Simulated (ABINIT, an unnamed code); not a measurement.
# Converging GW for BeTe (F-43m) in ABINIT, part 2 of 2

Aim: raise bands and screening cutoff together for BeTe (F-43m) and follow gap.

ABINIT 10.8.3.22 (patched build); LDA and many-body steps on it, plane waves. Known limits of the many-body steps: not at the basis limit; exchange with frozen shells missing; no spin-orbit coupling; coarse k mesh.

So far. Step 3 (Screening, 4×4×4 mesh, 18 bands, screening to 62.6 eV): Local fields lower ε∞ by 12 %. On a Γ-centred mesh this coarse the value itself is usually too large, while a short band sum pulls it down. Step 4 (18 bands, 62.6 eV): The gap on the mesh goes from 1.77 eV to 3.11 eV, a correction of +1.34 eV.

The database entry behind the starting cell differs from later determinations by our own check (an axis about 1.5 % short against later determinations), so it need not match the best structure at ambient conditions.

### Step 6. 38 bands, 114.3 eV

This step: G0W0 on LDA, plane waves, norm-conserving pseudopotentials.

Contents of run.abi:

```
acell 3*1.0 Angstrom
rprim 
  -0.000000000000 2.770000000000 2.770000000000
  2.770000000000 -0.000000000000 2.770000000000
  2.770000000000 2.770000000000 -0.000000000000
ntypat 2
znucl 4 52
natom 2
typat 1 2
xred 
  0.000000000000 0.000000000000 0.000000000000
  0.250000000000 0.250000000000 0.250000000000
pp_dirpath "pseudos"
pseudos "Be.upf, Te.upf"
ecut 38
ngkpt 4 4 4
nshiftk 1
shiftk 0 0 0
kptopt 1
chksymbreak 0
istwfk *1
occopt 1
irdwfk 1
optdriver 4
nband 38
gwcalctyp 0
ecutsigx 38
symsigma 1
nkptgw 2
kptgw 
  0.0000000000 0.0000000000 0.0000000000
  0.5000000000 0.5000000000 0.0000000000
bdgw 
  8 13
  9 12
ecuteps 4.2
irdscr 1
ppmodel 1
indata_prefix "in"
outdata_prefix "out"
tmpdata_prefix "tmp"
```

Command:

```sh
$ abinit run.abi > log
```

Numbers of over 12 decimals in the logs are rounded to 6 here.

What it wrote:

```text
.Version 10.8.3.22 of ABINIT. v10.8.2 released Aug 2026.

 Symmetries : space group F-4 3 m (#216); Bravais cF (face-center cubic)
[... echo of the input left out ...]
== DATASET  1 ==================================================================
-   mpi_nproc: 1, omp_nthreads: -1 (-1 if OMP is not activated)

--- !DatasetInfo
iteration_state: {dtset: 1, }
dimensions: {natom: 2, nkpt: 8, mband: 38, nsppol: 1, nspinor: 1, nspden: 1, mpw: 3250, }
cutoff_energies: {ecut:  38.0, pawecutdg:  -1.0, }
electrons: {nelect:   2.00000000E+01, charge:   0.00000000E+00, occopt:   1.00000000E+00, tsmear:   1.00000000E-02, }

 SIGMA: Calculation of the GW corrections

 Based on a program developped by R.W. Godby, V. Olevano, G. Onida, and L. Reining.
 Incorporated in ABINIT by V. Olevano, G.-M. Rignanese, and M. Torrent.
.Using double precision arithmetic ; gwpc =  8

[... cell and pseudopotentials left out ...]
--------------------------------------------------------------------------------

 ==== K-mesh for the wavefunctions ====
 Number of points in the irreducible wedge :     8
[... list of points left out ...]
 Together with 24 symmetry operations and time-reversal symmetry
 yields    64 points in the full Brillouin Zone.

 ==== Q-mesh for screening function ====
 Number of points in the irreducible wedge :     8
[... list of points left out ...]
 Together with 24 symmetry operations and time-reversal symmetry
 yields    64 points in the full Brillouin Zone.

 vcoul_init : cutoff-mode = AUXILIARY_FUNCTION
 q-points for optical limit:   1
     1)      0.000010    0.000020    0.000030
 setmesh: FFT mesh size selected  =    45x   45x   45
          total number of points  =        91125

 Number of electrons calculated from density =   20.0000; Expected =   20.0000
[...]
number of omega for Sigma on real axis              0
 max omega for Sigma on real axis  [eV]           0.00
 zcut for avoiding poles [eV]                     0.10

 EPSILON^-1 parameters (SCR file):
 dimension of the eps^-1 matrix on file            113
 dimension of the eps^-1 matrix used               113
 number of plane-waves for wavefunctions          3143
 number of bands                                    38
 number of q-points in IBZ                           8
 number of frequencies                               2
 number of real frequencies                          1
 number of imag frequencies                          1

 matrix elements of self-energy operator (all in [eV])

 Perturbative Calculation

--- !SelfEnergy_ee
iteration_state: {dtset: 1, }
kpoint     : [   0.000,    0.000,    0.000, ]
spin       : 1
KS_gap     :    3.600
QP_gap     :    5.169
Delta_QP_KS:    1.569
data: !SigmaeeData |
     Band     E0 <VxcDFT>   SigX SigC(E0)      Z dSigC/dE  Sig(E)    E-E0       E
        8   4.477 -12.924 -15.485   1.835   0.808  -0.238 -13.510  -0.586   3.891
        9   4.477 -12.924 -15.485   1.835   0.808  -0.238 -13.510  -0.586   3.891
       10   4.477 -12.924 -15.485   1.835   0.808  -0.238 -13.510  -0.586   3.891
[...]
--- !SelfEnergy_ee
iteration_state: {dtset: 1, }
kpoint     : [   0.500,    0.500,    0.000, ]
spin       : 1
KS_gap     :    4.592
QP_gap     :    5.953
Delta_QP_KS:    1.362
data: !SigmaeeData |
     Band     E0 <VxcDFT>   SigX SigC(E0)      Z dSigC/dE  Sig(E)    E-E0       E
[...]
11   6.252  -9.265  -4.980  -3.454   0.818  -0.222  -8.585   0.680   6.932
       12   7.107  -9.984  -5.491  -3.497   0.812  -0.231  -9.175   0.809   7.916

== END DATASET(S) ==============================================================
================================================================================

 -outvars: echo values of variables after computation  --------
           etotal      0.0000000000E+00
            nband          38
             nkpt           8
          spgroup         216
 [... the other variables as echoed above ...]

 Calculation completed.
```

This step gave:

```yaml
g0w0_gap_on_the_points_computed: 3.041 eV
starting_gap_on_the_mesh: 1.775 eV
k_of_the_valence_top: 0, 0, 0
k_of_the_conduction_bottom: 0.5, 0.5, 0
z_at_the_valence_top: 0.808
z_at_the_conduction_bottom: 0.818
least_direct_g0w0_gap_on_the_computed_points: 5.169 eV
```

Against G0W0 in ABINIT (4×4×4 mesh, 18 bands, screening to 62.6 eV, Godby-Needs plasmon pole), the gap moves by −0.070 eV.

### Step 7. Screening, 4×4×4 mesh, 79 bands, screening to 176.9 eV

This step: RPA screening on LDA, plane waves, norm-conserving pseudopotentials.

run.abi: that of step 6 with these lines changed.

```diff
@@ -23,17 +23,8 @@
 irdwfk 1
-optdriver 4
-nband 38
-gwcalctyp 0
-ecutsigx 38
-symsigma 1
-nkptgw 2
-kptgw 
-  0.0000000000 0.0000000000 0.0000000000
-  0.5000000000 0.5000000000 0.0000000000
-bdgw 
-  8 13
-  9 12
-ecuteps 4.2
-irdscr 1
-ppmodel 1
+optdriver 3
+nband 79
+ecuteps 6.5
+inclvkb 2
+awtr 1
+symchi 1
 indata_prefix "in"
```

Command:

```sh
$ abinit run.abi > log
```

What it wrote:

```text
.Version 10.8.3.22 of ABINIT. v10.8.2 released Aug 2026.

 Symmetries : space group F-4 3 m (#216); Bravais cF (face-center cubic)
[... echo of the input left out ...]
== DATASET  1 ==================================================================
-   mpi_nproc: 1, omp_nthreads: -1 (-1 if OMP is not activated)

--- !DatasetInfo
iteration_state: {dtset: 1, }
dimensions: {natom: 2, nkpt: 8, mband: 79, nsppol: 1, nspinor: 1, nspden: 1, mpw: 3250, }
cutoff_energies: {ecut:  38.0, pawecutdg:  -1.0, }
[...]
--------------------------------------------------------------------------------
[... chi0 elements left out ...]
 For q-point:  0.000010 0.000020 0.000030
  dielectric constant =   9.2928
  dielectric constant without local fields =  10.5665

  Average fulfillment of the sum rule on Im[epsilon] for q-point    1 :     71.89  [%]
[... wings left out ...]
  q-point number  2        q = ( 0.250000, 0.000000, 0.000000) [r.l.u.]
--------------------------------------------------------------------------------
[... chi0 elements left out ...]
  Average fulfillment of the sum rule on Im[epsilon] for q-point    2 :     92.53  [%]

 [... 6 further q-points ...]
```

Numbers from this step:

```
ε∞ with local fields, on this mesh, along the program's q direction : 9.293
the same without local fields                                       : 10.57
plasma frequency                                                    : 25.47 eV
plane waves in the screening matrix                                 : 259
```

### Step 8. 79 bands, 176.9 eV

This step: G0W0 on LDA, plane waves, norm-conserving pseudopotentials.

run.abi: that of step 7 with these lines changed.

```diff
@@ -23,8 +23,17 @@
 irdwfk 1
-optdriver 3
+optdriver 4
 nband 79
+gwcalctyp 0
+ecutsigx 38
+symsigma 1
+nkptgw 2
+kptgw 
+  0.0000000000 0.0000000000 0.0000000000
+  0.5000000000 0.5000000000 0.0000000000
+bdgw 
+  8 13
+  9 12
 ecuteps 6.5
-inclvkb 2
-awtr 1
-symchi 1
+irdscr 1
+ppmodel 1
 indata_prefix "in"
```

Command:

```sh
$ abinit run.abi > log
```

What it wrote:

```text
.Version 10.8.3.22 of ABINIT. v10.8.2 released Aug 2026.

 Symmetries : space group F-4 3 m (#216); Bravais cF (face-center cubic)
[... echo of the input left out ...]
== DATASET  1 ==================================================================
-   mpi_nproc: 1, omp_nthreads: -1 (-1 if OMP is not activated)

--- !DatasetInfo
iteration_state: {dtset: 1, }
dimensions: {natom: 2, nkpt: 8, mband: 79, nsppol: 1, nspinor: 1, nspden: 1, mpw: 3250, }
cutoff_energies: {ecut:  38.0, pawecutdg:  -1.0, }
[...]
Band     E0 <VxcDFT>   SigX SigC(E0)      Z dSigC/dE  Sig(E)    E-E0       E
[...]
11   6.252  -9.265  -4.980  -3.744   0.817  -0.224  -8.823   0.442   6.694
       12   7.107  -9.984  -5.491  -3.814   0.811  -0.233  -9.434   0.551   7.658

== END DATASET(S) ==============================================================
================================================================================

 -outvars: echo values of variables after computation  --------
           etotal      0.0000000000E+00
            nband          79
             nkpt           8
          spgroup         216
 [... the other variables as echoed above ...]

 Calculation completed.
```

Numbers from this step:

```
G0W0 gap on the points computed              : 3.144 eV
starting gap on the mesh                     : 1.775 eV
k of the valence top                         : 0, 0, 0
k of the conduction bottom                   : 0.5, 0.5, 0
least direct G0W0 gap on the computed points : 5.193 eV
```

Against G0W0 in ABINIT (4×4×4 mesh, 38 bands, screening to 114.3 eV, Godby-Needs plasmon pole), the gap moves by +0.103 eV.

### Step 9. The runs together

| run | mesh | bands | screening cutoff (eV) | DFT gap (eV) | gap on the mesh (eV) | direct (eV) | ε∞ used |
| --- | --- | --- | --- | --- | --- | --- | --- |
| 18 bands, 62.6 eV | 4×4×4 | 18 | 62.6 | 1.775 | 3.111 | 5.396 | 9.19 |
| 38 bands, 114.3 eV | 4×4×4 | 38 | 114.3 | 1.775 | 3.041 | 5.169 | 9.26 |
| 79 bands, 176.9 eV | 4×4×4 | 79 | 176.9 | 1.775 | 3.144 | 5.193 | 9.29 |

### Step 10. Outcome

```yaml
18_bands_62p6_ev: 3.111 eV
38_bands_114p3_ev: 3.041 eV
79_bands_176p9_ev: 3.144 eV
known_limits: not at the basis limit; exchange with frozen shells missing; no spin-orbit coupling; coarse k mesh
```

From the first rung to the last the gap moves by +0.03 eV. The gap turns back along the series, so no limit is drawn from it. In the G0W0 runs levels were corrected at 2 k points alone, so a gap called «on the mesh» is the least over those, and an edge elsewhere would be missed. The 4×4×4 mesh is coarse for this cell, which bears on the long-range parts of exchange and screening. The norm-conserving file of at least one element keeps a d shell over frozen s and p shells of the same row. Exchange with those shells is missing from the self-energy, an error of 0.3 to 0.9 eV in cases checked, whose sign depends on which edge lies on those atoms. The many-body steps are scalar-relativistic: spin-orbit coupling is not in them.

[Paths, hosts, dates, memory and timing lines, banners, echoed tables and standing remarks are left out of the program output.]

[Logs are printed without paths, hosts, clocks, repeated set-up lines and the standing remarks that a program may print on its own settings, such as how far it seeks lower states.]

[Runs of the session that timed out or met a known fault of the program may be left out.]

[Hosts, paths, dates, database ids (printed as entryN), source tags and the programs' standing remarks are cut or masked in the printed files.]

[G0W0 gaps are taken among the corrected bands and points alone; a level outside them can change the order at an edge.]

[Where the unnamed code stands beside ABINIT at settings called matched, ABINIT's density can come from a denser mesh and the files from another edition; pairs whose starting gaps differed by over 0.03 eV were left out, so agreement reads better than it is.]
